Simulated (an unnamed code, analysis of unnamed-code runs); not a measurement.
# Ni adatom (on top) on monolayer CdBr2, part 3 of 3

Question: how strongly does the Ni adatom (on top) bind to monolayer CdBr2, in which spin state, and does it put states into the gap? Model: a cell of 27 host atoms with 1 Ni put in, with vacuum above and below.

unnamed code; plane-wave PAW DFT, PBE; supercells relaxed in a periodic cell with vacuum, the primitive cell and the final single points with the Coulomb interaction cut along the normal.

So far, gap on the k-mesh (eV): step 4 (band edges against the vacuum level) 3.24.

## 6. Energies and states on the vacuum scale

Level of this step: plane-wave PAW DFT, PBE, Coulomb cut-off along the normal; single point of a defect in a monolayer on the structure relaxed with PBE (unnamed code).

Single points with the cut-off give energies without the images along the normal, and levels against the vacuum; the images in the plane remain.

The cell differs from the one that the last finished run ended in (c 22.000 → 38.000 Å).

File q0.point.pbe/input.yaml:

```yaml
crystal:
  lattice:
    - [12.18302021, 0.0, 0.0]
    - [-6.09151011, 10.550805, 0.0]
    - [0.0, 0.0, 38.0]
  atoms:
    - { symbol: Cd, position: [0.22188278, 0.1115264, 0.50066234] }
    - { symbol: Br, position: [-1.632e-05, 0.00050737, 0.45911508] }
[... 1 atom line left out ...]
    - { symbol: Cd, position: [0.21529141, 0.4417061, 0.49941437] }
[... 7 atom lines left out ...]
    - { symbol: Br, position: [0.44448155, 0.22224766, 0.54199896] }
    - { symbol: Cd, position: [0.55904008, 0.44077279, 0.49919976] }
[... 1 atom line left out ...]
    - { symbol: Br, position: [0.44404069, 0.55607268, 0.5409251] }
    - { symbol: Cd, position: [0.55924155, 0.78674709, 0.49919098] }
[... 11 atom lines left out ...]
    - { symbol: Ni, position: [0.42992552, 0.54756887, 0.59692049] }
  periodic: [true, true, false]
basis:
  ecutwfc: 420
  xc_grid: 2
hamiltonian:
  xc: pbe
kpoints:
  mp_grid: { grid: [2, 2, 1] }
scf:
  occupations: { method: fermi_dirac, width: 0.01 }
  max_iter: 100
output:
  forces: true
  eigenvalues: true
  eigenstates: { localisation: true }
  populations: true
  band_densities: [{ bands: [v1, v1] }, { bands: [c1, c1] }]
  write_density: true
  write_potential: true
  volumetric_format: npy
checkpoint:
  write: "../q0.point.pbe.run"
  compress: false
  write_wavefunctions: false
  write_every: 100000
```

Run with:

```bash
> dft run input.yaml --threads 4 --pin off --max-ram 10362MiB --backend cpu --events-out ev --progress --plain --runs-dir out
```

Numbers of over 12 decimals in the logs are rounded to 6 here.

Output:

```text
[...]
Crystal: 28 atoms, lattice volume = 4884.545 Å³
Basis set: ecut = 420 eV, 95485 PW (Γ), exchange–correlation on 180×180×512 points (8 copies of the dense FFT grid, shifted against one another)
Bands: 195, of which v1, the nominal top of the filled ones, is band 162 counted from 1 (161 counted from 0)
Symmetry: 1 space group operations
[...]
k-points: 4
[...]
SCF iter   1: F=—  HF=-130247.103755 eV  |F-HF|=—  |Δ(HF+E_count)|=         —  Δρ=5.88e-3  dr2=2.40e0  ethr=1.77e-3  ⟨swp⟩=9.0  Hψ=3764  notcnv=0  defer=92
[...]
SCF iter  20: F=-130246.820545 eV  HF=-130246.820545 eV  |F-HF|=3.19e-8  |Δ(HF+E_count)|=   1.05e-9  Δρ=9.68e-7  dr2=4.34e-8  ethr=9.85e-12  ⟨swp⟩=45.8  Hψ=5892  notcnv=0
SCF 1 converged in 20 iterations: F = -130246.820545 eV  dr2 = 4.34e-8
[...]
WARN: The output density's exchange-correlation potential varies sharply where the density is thin. Do not read a vacuum level from v_tot or v_xc, or from such a field of the output density. [...]
SCF converged after 20 iterations
Free energy (F): -130246.820545 eV
[...]
Internal energy: -130246.812580 eV  (E = F + TS)
E sigma→0 (E₀):  -130246.816562 eV
Entropy (-TS):   -0.007965 eV (-0.284 meV/atom)
Fermi energy:    -4.005134 eV
[...]
--- Forces (eV/Å), atoms counted from 1 ---
  atom   1  Cd     0.00032728     0.00083843    -0.01099453
  atom   2  Br    -0.00139141    -0.00054056     0.00496392
  atom   3  Br     0.00158950     0.00528718     0.00372352
  atom   4  Cd     0.00301443     0.00259204    -0.01041222
  [... 7 atoms left out ...]
  atom  12  Br    -0.00069389    -0.00142528     0.00313747
  atom  13  Cd    -0.00339963     0.00238243    -0.00967148
  [... 1 atom left out ...]
  atom  15  Br    -0.00460951    -0.00257993     0.01127923
  atom  16  Cd     0.00003379    -0.00439851    -0.00908349
  [... 1 atom left out ...]
  atom  18  Br    -0.00235272     0.00056066     0.00359330
  [... 5 atoms left out ...]
  atom  24  Br     0.00158090    -0.00035423     0.00335900
  [... 2 atoms left out ...]
  atom  27  Br    -0.00153682     0.00129724     0.00362375
  atom  28  Ni     0.00159331     0.00096175    -0.00649387
  max |Σ_I F_I| component: 5.43e-5 eV/Å
--- Band table (eV) ---
[...]
[... further k-points left out ...]
  ° read free of the cell's end (the report's vacuum.weakly_bound_levels)
--- Löwdin populations: 28 sites ---
  site symbol       q [e]
     0     Cd     18.7527
     1     Br      7.5293
     2     Br      7.5292
     3     Cd     18.7915
  [... 7 atoms left out ...]
    11     Br      7.5289
    12     Cd     18.7896
  [... 1 atom left out ...]
    14     Br      7.3149
    15     Cd     18.7893
  [... 1 atom left out ...]
    17     Br      7.5289
  [... 5 atoms left out ...]
    23     Br      7.5294
  [... 2 atoms left out ...]
    26     Br      7.5293
    27     Ni     17.8617
  spilling = 0.005968 (of n_electrons = 324.000000)
--- Band densities, each state counted as filled ---
  window                                       electrons  max residual (eV)  cut levels
  bands: [v1, v1]                               2.000000             2.9e-9           1
  bands: [c1, c1]                               2.000000             2.7e-5           0
```

Elapsed: 2.1 min, on 4 threads of Intel Xeon 6975P-C (Granite Rapids), shared host; peak memory 6.9 GiB.

With the cut-off the largest force on the relaxed structure is 0.012 eV/Å, so the structure stays at rest.

States next to the filling edge at the first k-point, on the run's own zero (eigenstates.tsv). The participation number counts the atoms that a state is spread over, of 28; bands count from 0.

| spin | band | energy (eV) | occupation | participation | largest share on | share |
| --- | --- | --- | --- | --- | --- | --- |
| both | 157 | -4.550 | 2.00 | 1.2 | Ni28 | 0.91 |
| both | 158 | -4.456 | 2.00 | 1.3 | Ni28 | 0.88 |
| both | 159 | -4.451 | 2.00 | 1.3 | Ni28 | 0.89 |
| both | 160 | -4.042 | 1.95 | 1.0 | Ni28 | 0.99 |
| both | 161 | -4.042 | 1.95 | 1.0 | Ni28 | 0.99 |
| both | 162 | -3.993 | 0.47 | 19.3 | Ni28 | 0.15 |
| both | 163 | -3.313 | 0.00 | 6.7 | Ni28 | 0.36 |
| both | 164 | -3.096 | 0.00 | 10.2 | Cd4 | 0.25 |
| both | 165 | -3.091 | 0.00 | 13.1 | Cd13 | 0.18 |
| both | 166 | -3.085 | 0.00 | 17.1 | Cd25 | 0.16 |
| both | 167 | -3.078 | 0.00 | 13.7 | Cd19 | 0.13 |

Löwdin populations of the atoms near the centre, and their excess over far atoms of the same element, which can also hold differences between inequivalent host sites (the log counts sites from 0):

| atom | distance from the centre (Å) | electrons | excess |
| --- | --- | --- | --- |
| Ni28 | 0.31 | 17.862 | - |
| Br15 | 2.40 | 7.315 | -0.214 |
| Cd4 | 4.66 | 18.791 | 0.037 |
| Cd13 | 4.66 | 18.790 | 0.036 |
| Cd16 | 4.67 | 18.789 | 0.035 |
| Br12 | 4.70 | 7.529 | 0.000 |
| Br24 | 4.70 | 7.529 | 0.000 |
| Br3 | 4.70 | 7.529 | 0.000 |

Valence density in the ca plane at fractional y = 0.556, through the centre, with atoms of Br and Ni within 0.45 Å of it. It is the smooth field of the valence electrons, not physical close to the nuclei.

Ten steps, logarithmic in the rise over the least value, from '0' (0 e/Å³) to '9' (33 e/Å³), each cell a mean:
```
00000011111110000000000000000000000000000000
00000011111110000000000000000000000000000000
00000000000000011000000000000000000000000000
00000000000001222210000000000000000000000000
00000000000012322321000000000000000000000000
00000000000012321321000000000000000000000000
00000000000001223210000000000000000000000000
00000000000000111100000000000000000000000000
00000011111100000000000000000000000000000000
00000011111100000000000000000000000000000000
00000000000000010000000000000000000000000000
00000000000001222211122100000000000000000000
00000000000002322322477410000000000000000000
00000000000012321322699610000000000000000000
00000000000001232221366300000000000000000000
00000000000000111100011000000000000000000000
00000011111000000000000000000000000000000000
00000011111100000000000000000000000000000000
00000000000000011000000000000000000000000000
00000000000001222210000000000000000000000000
00000000000002322321000000000000000000000000
00000000000012321321000000000000000000000000
00000000000001233210000000000000000000000000
00000000000000111100000000000000000000000000
```
Columns run along c (16.0 Å, from fractional 0.39 to 0.81 of the cell), rows up along a (12.2 Å). Atoms in or near the plane, at fractional coordinates: Br at (0.54, 0.11), Br at (0.54, 0.44), Br at (0.54, 0.78), Ni at (0.60, 0.43).

Electrostatic potential energy in the ca plane at fractional y = 0.556, through the centre, with atoms of Br and Ni within 0.45 Å of it. With pseudopotentials it is smooth inside the atoms' cores, unlike the true potential.

Ten even steps from '0' (-48 eV) to '9' (0 eV), each cell a mean:
```
99999998888888999999999999999999999999999999
99999998888888999999999999999999999999999999
99999999999889999999999999999999999999999999
99999999999998744689999999999999999999999999
99999999999997100059999999999999999999999999
99999999999997100058999999999999999999999999
99999999999998522489999999999999999999999999
99999999999999988999999999999999999999999999
99999998888888999999999999999999999999999999
99999998888888999999999999999999999999999999
99999999999899999999999999999999999999999999
99999999999998744689877899999999999999999999
99999999999996100057300378999999999999999999
99999999999986000055000168999999999999999999
99999999999998522477411478999999999999999999
99999999999999888999988899999999999999999999
99999998888888999999999999999999999999999999
99999998888888999999999999999999999999999999
99999999999889999999999999999999999999999999
99999999999998754689999999999999999999999999
99999999999997200059999999999999999999999999
99999999999997100048999999999999999999999999
99999999999998521489999999999999999999999999
99999999999999888999999999999999999999999999
```
Columns run along c (16.0 Å, from fractional 0.39 to 0.81 of the cell; values clipped at the 3rd and 97th percentile), rows up along a (12.2 Å). Atoms in or near the plane, at fractional coordinates: Br at (0.54, 0.11), Br at (0.54, 0.44), Br at (0.54, 0.78), Ni at (0.60, 0.43).

Formation energy from total energies, with Ni (fcc) as references:

| total moment (μB) | formation energy (eV) |
| --- | --- |
| 0 | 4.11 |

## 7. Results

* valence top of the perfect sheet below vacuum: 7.30 eV
* gap of the perfect sheet (PBE): 3.24 eV
* largest displacement, common shift taken out: 0.31 Å
* height of the adatom over the sheet's highest atom: 2.09 Å
* shortest bond of the adatom: Br 2.13 Å
* formation energy, elements as references (PBE): 4.11 eV
* moment of the lowest state among those obtained: 0 μB

In words: Under PBE the neutral adatom costs 4.11 eV against the perfect sheet and the elements' reference phases, without spin polarisation, the only state obtained. No energy on this scale was obtained at 2 μB, so a lower state may exist and the spin state is open. A positive value against the bulk element means that adatoms would rather gather into the element's own phase than spread over the sheet. Not obtained: relaxation, charge 0 at 2 μB (time limit). Keep in mind: the images lie 12.2 Å apart in the plane; semilocal functionals make the gap too small and spread bound carriers; Kohn–Sham levels are not transition levels, and excitons, strong in sheets, are left out; a free-standing sheet, no substrate.

[Logs are printed without paths, hosts, clocks, repeated set-up lines and the standing remarks that a program may print on its own settings, such as how far it seeks lower states.]

[Hosts, paths, dates, database ids (printed as entryN), source tags and the programs' standing remarks are cut or masked in the printed files.]

[Maps of the electrostatic potential energy from the unnamed code leave out the sawtooth potential of an applied field or a dipole correction, so their vacuum need not be flat.]
